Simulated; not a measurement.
**Formation energy and levels of the hydrogen on a lattice site H_C in SiC (P6_3mc)**

Aim: at which Fermi levels does H_C in SiC (P6_3mc) change its charge? The model is a cell of 108 host atoms with 1 C taken out and 1 H put in.

Method: place-levels on r2SCAN runs: charge-transition levels and formation energies with image-charge correction and potential alignment at the atomic sites; PAW set soft_1.

**What experiment says.**

For SiC, 6H (bulk crystal, literature), “Charge spill-out and work function of few-layer graphene on SiC(0001)” (2018, arxiv:1806.04908) quotes earlier work: band gap (indirect gap, experimental literature value) 3.03 eV [Literature value cited in passing in the theory part; temperature and measurement method …].

## (1) Starting point

The cell holds 108 atoms: 54 Si, 53 C and 1 H. Cell: a = 9.236 Å, b = 9.236 Å, c = 15.108 Å, α = 90.0°, β = 90.0°, γ = 120.0°. It derives from SiC (space group P6_3mc). Nearest the centre at fractional (0.556, 0.444, 0.542): H59 at 0.00 Å, Si89 at 1.89 Å, Si53 at 1.89 Å, Si101 at 1.89 Å, Si51 at 1.89 Å, C23 at 3.08 Å, C47 at 3.08 Å, C11 at 3.08 Å.

Known beforehand: the electronic dielectric constant, (7.09, 7.09, 7.35), and the static one, (10.43, 10.43, 10.95), computed on the host (DFPT, PBEsol, on the r2SCAN cell), and a cell off the functional's own equilibrium shifts the ionic part.

The cell's shortest repeat is 9.2 Å.

## (2) What was run first

Levels follow from differences of total energies between charge states, each relaxed by itself.

Each atom starts 0.05 Å or so off its site in a random direction: a symmetric start keeps its symmetry, and would miss off-centre moves and Jahn–Teller distortions. Forces are taken at one point at (¼, ¼, ¼). The cell holds 1 electron more than the neutral one, with a uniform background that keeps it neutral on the whole.

The sampling was tested on the host first: at the k-points planned (1x1x1 shifted 0.25 0.25 0.25) its energy lies -0.041 eV an atom from the dense-mesh value, a large miss, so this sampling is coarse for the host.

One of the inputs; charge, spin and start change from state to state.

Input file qm1.relax_smeared/input.yaml:

```yaml
crystal:
  lattice:
    - [9.23599493, 0.0, 0.0]
    - [-4.61799746, 7.99860624, 0.0]
    - [0.0, 0.0, 15.1078644]
  atoms:
    - { symbol: Si, position: [0.11111111, 0.22222222, 0.8329854] }
    - { symbol: Si, position: [0.22222222, 0.11111111, 0.3329854] }
[... 8 atom lines left out ...]
    - { symbol: C, position: [0.22222222, 0.11111111, 0.54152848] }
[... 11 atom lines left out ...]
    - { symbol: C, position: [0.22222222, 0.44444444, 0.54152848] }
[... 5 atom lines left out ...]
    - { symbol: Si, position: [0.0, 0.66666667, 0.49972248] }
[... 11 atom lines left out ...]
    - { symbol: Si, position: [0.33333333, 0.0, 0.49972248] }
[... 3 atom lines left out ...]
    - { symbol: C, position: [0.44444444, 0.22222222, 0.70799668] }
[... 1 atom line left out ...]
    - { symbol: C, position: [0.55555556, 0.11111111, 0.54152848] }
[... 2 atom lines left out ...]
    - { symbol: Si, position: [0.55555556, 0.44444444, 0.3329854] }
    - { symbol: Si, position: [0.55555556, 0.44444444, 0.66650102] }
[... 1 atom line left out ...]
    - { symbol: Si, position: [0.33333333, 0.33333333, 0.49972248] }
[... 2 atom lines left out ...]
    - { symbol: C, position: [0.33333333, 0.33333333, 0.37436694] }
    - { symbol: C, position: [0.44444444, 0.55555556, 0.70799668] }
[... 1 atom line left out ...]
    - { symbol: H, position: [0.55555556, 0.44444444, 0.54152848] }
[... 11 atom lines left out ...]
    - { symbol: C, position: [0.55555556, 0.77777778, 0.54152848] }
[... 17 atom lines left out ...]
    - { symbol: Si, position: [0.66666667, 0.33333333, 0.49972248] }
[... 2 atom lines left out ...]
    - { symbol: C, position: [0.66666667, 0.33333333, 0.37436694] }
    - { symbol: C, position: [0.77777778, 0.55555556, 0.70799668] }
[... 1 atom line left out ...]
    - { symbol: C, position: [0.88888889, 0.44444444, 0.54152848] }
[... 5 atom lines left out ...]
    - { symbol: Si, position: [0.66666667, 0.66666667, 0.49972248] }
[... 2 atom lines left out ...]
    - { symbol: C, position: [0.66666667, 0.66666667, 0.37436694] }
[... 2 atom lines left out ...]
    - { symbol: C, position: [0.88888889, 0.77777778, 0.54152848] }
    - { symbol: C, position: [0.77777778, 0.88888889, 0.04152848] }
  host:
    repeats: [3, 3, 1]
    atoms:
      - { symbol: Si, position: [0.33333333, 0.66666667, 0.8329854] }
      - { symbol: Si, position: [0.66666667, 0.33333333, 0.3329854] }
      # ... 10 more atoms of the perfect host
total_charge: -1
basis:
  ecutwfc: 500
  xc_grid: 2
hamiltonian:
  xc: r2scan
  pseudopotentials: { kind: paw, paw: { folder: soft_1 } }
kpoints:
  mp_grid: { grid: [1, 1, 1], shift: [0.25, 0.25, 0.25] }
scf:
  occupations: { method: fermi_dirac, width: 0.01 }
  max_iter: 100
output:
  forces: true
  charged_corrections:
    epsilon: [7.09, 7.09, 7.35]
    static_epsilon: [10.43, 10.43, 10.95]
    defect_position: [0.555556, 0.444444, 0.541528]
relax:
  f_tol: 0.02
  max_steps: 80
  random_displacement: { amplitude: 0.05, seed: 4017 }
checkpoint:
  write: "../qm1.relax_smeared.run"
  compress: false
  write_wavefunctions: true
  write_every: 100000
```

Run with:

```console
dft run input.yaml --threads 4 --pin off --max-ram 15073MiB --backend cpu --events-out ev --progress --plain --runs-dir out
```

The relaxed structure is kept and the sampling changed to a 2×2×2 shifted mesh.

The run of this state that the levels use, under r2SCAN:

Input file qm1.point/input.yaml:

```yaml
crystal:
  checkpoint: "../qm1.relax_smeared.run"
  host: checkpoint
total_charge: -1
basis:
  ecutwfc: 500
  xc_grid: 2
hamiltonian:
  xc: r2scan
  pseudopotentials: { kind: paw, paw: { folder: soft_1 } }
kpoints:
  mp_grid: { grid: [2, 2, 2], shift: [0.5, 0.5, 0.5] }
scf:
  occupations: { method: fermi_dirac, width: 0.01 }
  max_iter: 100
output:
  forces: true
  eigenvalues: true
  charged_corrections:
    epsilon: [7.09, 7.09, 7.35]
    static_epsilon: [10.43, 10.43, 10.95]
    defect_position: [0.555556, 0.444444, 0.541528]
  eigenstates: { localisation: true }
  populations: true
  band_densities: [{ bands: [v1, v1] }, { bands: [c1, c1] }]
  write_density: true
  write_potential: true
  volumetric_format: npy
checkpoint:
  read: "../qm1.relax_smeared.run"
  write: "../qm1.point.run"
  compress: false
  write_wavefunctions: false
  write_every: 100000
```

Relaxations under r2SCAN at one point at (¼, ¼, ¼); times on 4 threads of Arm Neoverse V2, shared host:

```
charge  moment (μB)  occupations        outcome  steps  largest displacement against the far atoms (Å)     time
    −1            0        fixed  not converged      -                                               -  2.4 min
    −1            0  fermi-dirac      converged     15                                            0.98    6 min
     0            1        fixed      converged     14                                            0.95   14 min
    +1            0        fixed      converged     14                                            1.00  5.2 min
    +2            1        fixed      converged      8                                            0.53  9.3 min
    +3            0        fixed      converged     12                                            0.34  4.5 min
    +4            1        fixed      converged     11                                            0.33   11 min
    −1            2        fixed      converged     19                                            0.99   17 min
```

Single points under r2SCAN at a 2×2×2 shifted mesh; times on 4 threads of Arm Neoverse V2, shared host:

```
charge  moment (μB)  occupations    outcome     time
    −1            0  fermi-dirac  converged  3.1 min
     0            1  fermi-dirac  converged  7.6 min
    +1            0  fermi-dirac  converged  3.1 min
    +2            1  fermi-dirac  converged  8.1 min
    +3            0  fermi-dirac  converged  2.7 min
    +4            1  fermi-dirac  converged  7.5 min
    −1            2  fermi-dirac  converged  7.8 min
```

Distances (Å) from H59 to the nearest atoms after relaxation with r2SCAN:

```csv
charge,moment (μB),1.,2.,3.,4.,5.,6.
−1,0,Si 1.57,Si 1.62,Si 2.41,C 2.47,C 2.47,Si 2.50
−1,2,Si 1.54,Si 1.61,C 2.44,Si 2.45,C 2.48,Si 2.51
0,1,Si 1.63,Si 1.64,Si 2.48,Si 2.55,C 2.55,C 2.55
+1,0,Si 1.57,Si 1.72,C 2.45,C 2.52,C 2.53,Si 2.59
+2,1,Si 1.57,Si 2.24,Si 2.27,Si 2.43,C 2.62,C 2.75
+3,0,Si 1.69,Si 2.30,Si 2.31,Si 2.39,C 2.80,C 2.82
+4,1,Si 1.69,Si 2.29,Si 2.34,Si 2.37,C 2.80,C 2.81
```

(Part 1 of 3 ends here.)

[Logs are printed without paths, hosts, clocks, repeated set-up lines and the standing remarks that a program may print on its own settings, such as how far it seeks lower states.]

[Hosts, paths, dates, database ids (printed as entryN), source tags and the programs' standing remarks are cut or masked in the printed files.]

[Where a table of states has a column of steps, it counts the stored structures, which are thinned; the runs took as many ionic steps or more.]

[A defect's name tells the site on which it was built; relaxed atoms can leave that site.]

[For some hosts the program warned that the k-mesh of the response run may be too coarse for force constants and the static dielectric constant; such warnings are not shown here.]
